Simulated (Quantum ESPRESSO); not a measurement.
## SrCl2: pressure against volume, fitted and tested on a withheld row

System: SrCl2, 1 Sr and 2 Cl in the cell, space group Fm-3m. From the study “SrCl2 (Fm-3m): the LO frequency by hand”.

Method: DFT LDA, scalar-relativistic, plane waves, PseudoDojo norm-conserving pseudopotentials (Quantum ESPRESSO 7.5). Settings shared by all rows: cutoff 75 Ry, 8×8×8 k-mesh, fixed occupations, SCF threshold 1.00e-12 Ry.

Each row is one run; the cell is scaled evenly and the fractional positions agree within 0.0002.

Results; the value marked ? is withheld (times on 4 MPI ranks of Arm Neoverse V2, shared host):

```csv
volume (Å³/atom),pressure (GPa),time
24.62,3.138,32 s
25.405,1.438,17 s
26.191,-0.001,20 s
26.977,?,20 s
27.762,-2.253,24 s
```

Q: Choose a law, fit it, and give the withheld pressure (volume = 26.977 Å³/atom).

**Law.** The bulk modulus is B = −dP/d ln V, and it changes with volume, so the pressure is fitted as a parabola in u = ln(V/26.191). In symbols, P = c0 + c1 u + c2 u², with pressure in GPa.

**Fit.** Least squares on 4 rows gives c0 = -0.0058584, c1 = -44.4911 and c2 = 101.796.

```csv
volume (Å³/atom),u,computed,fit,computed − fit
24.62,-0.061857,3.138,3.1357,0.0023
25.405,-0.03047,1.438,1.4443,-0.0063
26.191,0,-0.001,-0.0059,0.0049
27.762,0.058252,-2.253,-2.2521,-0.0009
```

At V = 26.191, where u = 0, the slope gives B = −dP/d ln V = 44.5 GPa. The fit crosses zero pressure at u = -1.3e-4, V = 26.19 Å³/atom.

**Prediction.** At volume = 26.977 Å³/atom, u = 0.029569, so the law predicts -1.2324 GPa. The computed value is -1.221 GPa, 0.0114 above the prediction (0.9 % of it). The row lies between fitted rows, so this is an interpolation.

[Host names and launcher messages were left out of these logs when they were recorded.]

[Logs are printed without paths, hosts, clocks, repeated set-up lines and the standing remarks that a program may print on its own settings, such as how far it seeks lower states.]

[Hosts, paths, dates, database ids (printed as entryN), source tags and the programs' standing remarks are cut or masked in the printed files.]
